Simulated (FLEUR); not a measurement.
# TmGa3: a ladder in the Hubbard U

One start of TmGa3 is run at each rung of the Hubbard U.

Program: FLEUR MaX-R8.1. Level of theory: PBE with several values of U; all-electron FLAPW, Dirac cores, scalar-relativistic bands. Results are calculated unless marked as measured.

Report form: the programs' logs are mostly left out.

## Step 1: The starting structure

It takes space group Pm-3m (No. 221, cubic). Conventional cell: a = 4.188 Å, b = 4.188 Å, c = 4.188 Å, α = 90.00°, β = 90.00°, γ = 90.00°. Tm has 12 Ga at 2.96 Å nearest. Nearest to Ga lie 4 Tm at 2.96 Å and 8 Ga at 2.96 Å. Farther neighbours are not listed.

## Step 2: Rung 1 (U = 1 eV, J = 0.7 eV on Tm f), start ferro +

Each rung takes a larger U, to see how far the results hang on a number that is chosen.

The file n_mmp_mat seeds the f occupations with whole cubic orbitals by Hund's first rule, so that the U acts from the first pass. inpgen writes inp.xml from crystal.txt; cutoffs, mixing, functional, smearing and local orbitals are then set in the file. The k list default-1 (kpts.xml, not shown) is a Γ-centred 8×8×8 mesh; where the ranks do not divide the number of points, some are split in two of half the weight.

Input file inp.xml:

```
<?xml version="1.0" encoding="UTF-8" standalone="no"?>
<fleurInput fleurInputVersion="0.39">
   <comment>
      TmGa3
   </comment>
   <calculationSetup>
      <cutoffs Kmax="3.6" Gmax="10.8" GmaxXC="10.8" numbands="0"/>
      <scfLoop itmax="130" minDistance="0.0001" maxIterBroyd="15" imix="Anderson" alpha="0.05" precondParam="0.0" spinf="2.0" sdNocoIR="T"/>
      <coreElectrons ctail="T" frcor="F" kcrel="0" coretail_lmax="0"/>
      <xcFunctional name="pbe" relativisticCorrections="F"/>
      <magnetism jspins="2"/>
      <soc l_soc="F" theta="0.0" phi="0.0" spav="F"/>
      <expertModes spex="0" secvar="F"/>
      <geometryOptimization l_f="F" forcealpha="1.0" forcemix="BFGS" epsdisp="0.00001" epsforce="0.00001"/>
      <ldaU l_linMix="F" mixParam="0.05" spinf="1.0"/>
   </calculationSetup>
   <cell>
      <bzIntegration valenceElectrons="62.0" mode="hist" fermiSmearingEnergy="0.00293995">
         <kPointListSelection listName="default-1"/>
         <xi:include xmlns:xi="http://www.w3.org/2001/XInclude" href="kpts.xml"> </xi:include>
      </bzIntegration>
      <xi:include xmlns:xi="http://www.w3.org/2001/XInclude" href="sym.xml"> </xi:include>
      <bulkLattice scale="1.0">
         <bravaisMatrix>
            <row-1>    7.9141730098247987     0.0000000000000000     0.0000000000000000</row-1>
            <row-2>    0.0000000000000000     7.9141730098247987     0.0000000000000000</row-2>
            <row-3>    0.0000000000000000     0.0000000000000000     7.9141730098247987</row-3>
         </bravaisMatrix>
      </bulkLattice>
   </cell>
   <atomSpecies>
      <species name="Thulium (T2.001" element="Tm" atomicNumber="69">
         <mtSphere radius="2.73" gridPoints="903" logIncrement="0.015"/>
         <atomicCutoffs lmax="10" lnonsphr="8"/>
         <electronConfig flipSpins="F">
            <coreConfig>(1s1/2) (2s1/2) (2p1/2) (2p3/2) (3s1/2) (3p1/2) (3p3/2) (4s1/2) (3d3/2) (3d5/2) (4p1/2) (4p3/2) (4d3/2) (4d5/2)</coreConfig>
            <valenceConfig>(5s1/2) (5p1/2) (5p3/2) (6s1/2) (4f5/2) (4f7/2)</valenceConfig>
            <stateOccupation state="(4f5/2)" spinUp="3.0" spinDown="2.5714285714286"/>
            <stateOccupation state="(4f7/2)" spinUp="4.0" spinDown="3.4285714285714"/>
         </electronConfig>
         <energyParameters s="6" p="6" d="5" f="4"/>
         <ldaU l="3" U="1.0" J="0.7" l_amf="F"/>
         <lo type="SCLO" l="0" n="5" eDeriv="0"/>
         <lo type="SCLO" l="1" n="5" eDeriv="0"/>
      </species>
      <species name="Gallium (Ga)" element="Ga" atomicNumber="31">
         <mtSphere radius="2.73" gridPoints="903" logIncrement="0.014"/>
         <atomicCutoffs lmax="10" lnonsphr="8"/>
         <electronConfig flipSpins="F">
            <coreConfig>(1s1/2) (2s1/2) (2p1/2) (2p3/2) (3s1/2) (3p1/2) (3p3/2)</coreConfig>
            <valenceConfig>(4s1/2) (3d3/2) (3d5/2) (4p1/2) (4p3/2)</valenceConfig>
            <stateOccupation state="(4p1/2)" spinUp="0.166667" spinDown="0.166667"/>
            <stateOccupation state="(4p3/2)" spinUp="0.333333" spinDown="0.333333"/>
         </electronConfig>
         <energyParameters s="4" p="4" d="3" f="4"/>
      </species>
   </atomSpecies>
   <atomGroups>
      <atomGroup species="Thulium (T2.001">
         <relPos label="                   1">.0000000000 .0000000000 .0000000000</relPos>
         <force calculate="T" relaxXYZ="TTT"/>
      </atomGroup>
      <atomGroup species="Gallium (Ga)">
         <relPos label="                   2">.0000000000 1.000/2.000 1.000/2.000</relPos>
         <relPos label="                   3">1.000/2.000 .0000000000 1.000/2.000</relPos>
         <relPos label="                   4">1.000/2.000 1.000/2.000 .0000000000</relPos>
         <force calculate="T" relaxXYZ="TTT"/>
      </atomGroup>
   </atomGroups>
   <output dos="F" band="F" slice="F">
      <bandDOS minEnergy="-.5*Htr" maxEnergy="0.5*Htr" sigma="0.015" storeEVData="T"/>
      <plotting iplot="0" polar="F">
         <plot TwoD="T" vec1="  1.0  0.0  0.0" vec2="  0.0  1.0  0.0" vec3="  0.0  0.0  1.0" zero="  0.0  0.0  0.0" file="plot"/>
      </plotting>
      <moessbauerParams electricFieldGradient="F" isomerShift="F" coreHyperfine="F" valenceHyperfine="F"/>
   </output>
</fleurInput>
```

Input file crystal.txt:

```
TmGa3
&input film=F cartesian=F /
4.18800000000  0.00000000000  0.00000000000
0.00000000000  4.18800000000  0.00000000000
0.00000000000  0.00000000000  4.18800000000
1.8897261246
1.0 1.0 1.0

4
69 0.00000000000  0.00000000000  0.00000000000 : 2.001
31 0.00000000000  0.50000000000  0.50000000000
31 0.50000000000  0.00000000000  0.50000000000
31 0.50000000000  0.50000000000  0.00000000000

&kpt div1=8 div2=8 div3=8 gamma=T /
```

On the command line:

```
$ OMP_NUM_THREADS=1 inpgen -f crystal.txt > inpgen.log  # inp.xml is then edited as shown
$ OMP_NUM_THREADS=1 mpirun -n 4 fleur_MPI > fleur.log
```

The job ended after 65 s (4 MPI ranks of Arm Neoverse V1, shared host; peak memory 0.26 GiB).

Spin moment in the muffin-tin sphere by atom:

```tsv
atom	spin moment in the muffin-tin sphere (μB)
Tm1	1.40
Ga2	0.00
Ga3	0.00
Ga4	0.00
```

Numbers from this step:

- free energy: -528297.7998 eV
- program's band gap on this mesh (in a metal only a level spacing): 0 eV
- magnetization: 1.407 μB
- final state: ferromagnetic

After 28 cycles the largest moment stands at 1.40 μB.

## Step 3: Rung 2 (U = 2.5 eV, J = 0.7 eV on Tm f), start ferro +

inp.xml, as its differences from that of step 2:

```diff
@@ -41,3 +41,3 @@
          <energyParameters s="6" p="6" d="5" f="4"/>
-         <ldaU l="3" U="1.0" J="0.7" l_amf="F"/>
+         <ldaU l="3" U="2.5" J="0.7" l_amf="F"/>
          <lo type="SCLO" l="0" n="5" eDeriv="0"/>
```

crystal.txt is that of step 2.

Wall time 1.8 min (4 MPI ranks); peak memory 0.26 GiB.

Spin moment in the muffin-tin sphere by atom:

```tsv
atom	spin moment in the muffin-tin sphere (μB)
Tm1	1.36
Ga2	0.00
Ga3	0.00
Ga4	0.00
```

Read from the output:

- free energy: -528297.3769 eV
- program's band gap on this mesh (in a metal only a level spacing): 0.01088 eV
- magnetization: 1.364 μB
- final state: ferromagnetic

The largest moment moves by -0.04 μB from rung 1, at 1.6 times its CPU time.

## Step 4: Rung 3 (U = 4 eV, J = 0.7 eV on Tm f), start ferro +

inp.xml, as its differences from that of step 3:

```diff
@@ -41,3 +41,3 @@
          <energyParameters s="6" p="6" d="5" f="4"/>
-         <ldaU l="3" U="2.5" J="0.7" l_amf="F"/>
+         <ldaU l="3" U="4.0" J="0.7" l_amf="F"/>
          <lo type="SCLO" l="0" n="5" eDeriv="0"/>
```

crystal.txt is that of step 3.

Run time: 60 s. Hardware: 4 MPI ranks; peak memory 0.26 GiB; 4 min of CPU time.

Read from the output:

```yaml
free_energy: -528296.1128 eV
program_s_band_gap_on_this_mesh_in_a_metal_only_a_level_spacing: 7.99e-5 eV
magnetization: 1.389 μB
final_state: ferromagnetic
largest_moment: 1.393 μB
```

The largest moment moves by +0.03 μB from rung 2, at 0.56 times its CPU time.

## Step 5: Rung 4 (U = 5.5 eV, J = 0.7 eV on Tm f), start ferro +

inp.xml, as its differences from that of step 4:

```diff
@@ -41,3 +41,3 @@
          <energyParameters s="6" p="6" d="5" f="4"/>
-         <ldaU l="3" U="4.0" J="0.7" l_amf="F"/>
+         <ldaU l="3" U="5.5" J="0.7" l_amf="F"/>
          <lo type="SCLO" l="0" n="5" eDeriv="0"/>
```

crystal.txt is that of step 4.

Run time: 62 s. Hardware: 4 MPI ranks; peak memory 0.26 GiB.

Numbers from this step:

| Property | Result |
| --- | --- |
| free energy | -528295.4569 eV |
| program's band gap on this mesh (in a metal only a level spacing) | 0 eV |
| magnetization | 1.441 μB |
| final state | ferromagnetic |
| largest moment | 1.438 μB |

The largest moment moves by +0.04 μB from rung 3, at 1.0 times its CPU time.

## Step 6: Rung 5 (U = 7 eV, J = 0.7 eV on Tm f), start ferro +

inp.xml, as its differences from that of step 5:

```diff
@@ -41,3 +41,3 @@
          <energyParameters s="6" p="6" d="5" f="4"/>
-         <ldaU l="3" U="5.5" J="0.7" l_amf="F"/>
+         <ldaU l="3" U="7.0" J="0.7" l_amf="F"/>
          <lo type="SCLO" l="0" n="5" eDeriv="0"/>
```

crystal.txt is that of step 5.

The job ended after 67 s (4 MPI ranks; peak memory 0.26 GiB).

This step gave:

| Property | Result |
| --- | --- |
| free energy | -528294.8219 eV |
| program's band gap on this mesh (in a metal only a level spacing) | 3.77e-4 eV |
| magnetization | 1.479 μB |
| final state | ferromagnetic |
| largest moment | 1.471 μB |

The largest moment moves by +0.03 μB from rung 4, at 1.1 times its CPU time.

## Step 7: Rung 6 (U = 8.5 eV, J = 0.7 eV on Tm f), start ferro +

inp.xml, as its differences from that of step 6:

```diff
@@ -41,3 +41,3 @@
          <energyParameters s="6" p="6" d="5" f="4"/>
-         <ldaU l="3" U="7.0" J="0.7" l_amf="F"/>
+         <ldaU l="3" U="8.5" J="0.7" l_amf="F"/>
          <lo type="SCLO" l="0" n="5" eDeriv="0"/>
```

crystal.txt is that of step 6.

Wall time 74 s (4 MPI ranks); peak memory 0.27 GiB.

Numbers from this step:

| Item | Value |
| --- | --- |
| free energy | -528294.2009 eV |
| program's band gap on this mesh (in a metal only a level spacing) | 0 eV |
| magnetization | 1.512 μB |
| final state | ferromagnetic |
| largest moment | 1.500 μB |

The largest moment moves by +0.03 μB from rung 5, at 1.1 times its CPU time.

## Step 8: Side by side

Ladder, by row:

```tsv
rung	U, J (eV)	state from the first start	moment, first (μB)	CPU time (s), all starts
1	Tm 1, 0.7	ferromagnetic	1.402	259.8
2	Tm 2.5, 0.7	ferromagnetic	1.365	425.4
3	Tm 4, 0.7	ferromagnetic	1.393	239.3
4	Tm 5.5, 0.7	ferromagnetic	1.438	249.4
5	Tm 7, 0.7	ferromagnetic	1.471	269.1
6	Tm 8.5, 0.7	ferromagnetic	1.5	294.1
```

## Step 9: Outcome

- range of the moment in the table, first start: 1.36 to 1.50 μB
- range of CPU time: 4 min to 7.1 min

From the smallest U to the largest the moment goes from 1.40 to 1.50 μB. Only the parallel order fits this cell, so the ladder says nothing of other orders. Open f shells have many stationary orbital fillings, so the state need not be the lowest, and spin-only moments miss the orbital part.

[Logs and program files are shortened in this print: banners, set-up blocks, solver, clock and traceback lines can be left out without a mark of their own.]

[Logs are printed without paths, hosts, clocks, repeated set-up lines and the standing remarks that a program may print on its own settings, such as how far it seeks lower states.]

[Hosts, paths, dates, database ids (printed as entryN), source tags and the programs' standing remarks are cut or masked in the printed files.]

[Where a cell is said to come from a database of computed structures, the database is the Materials Project.]
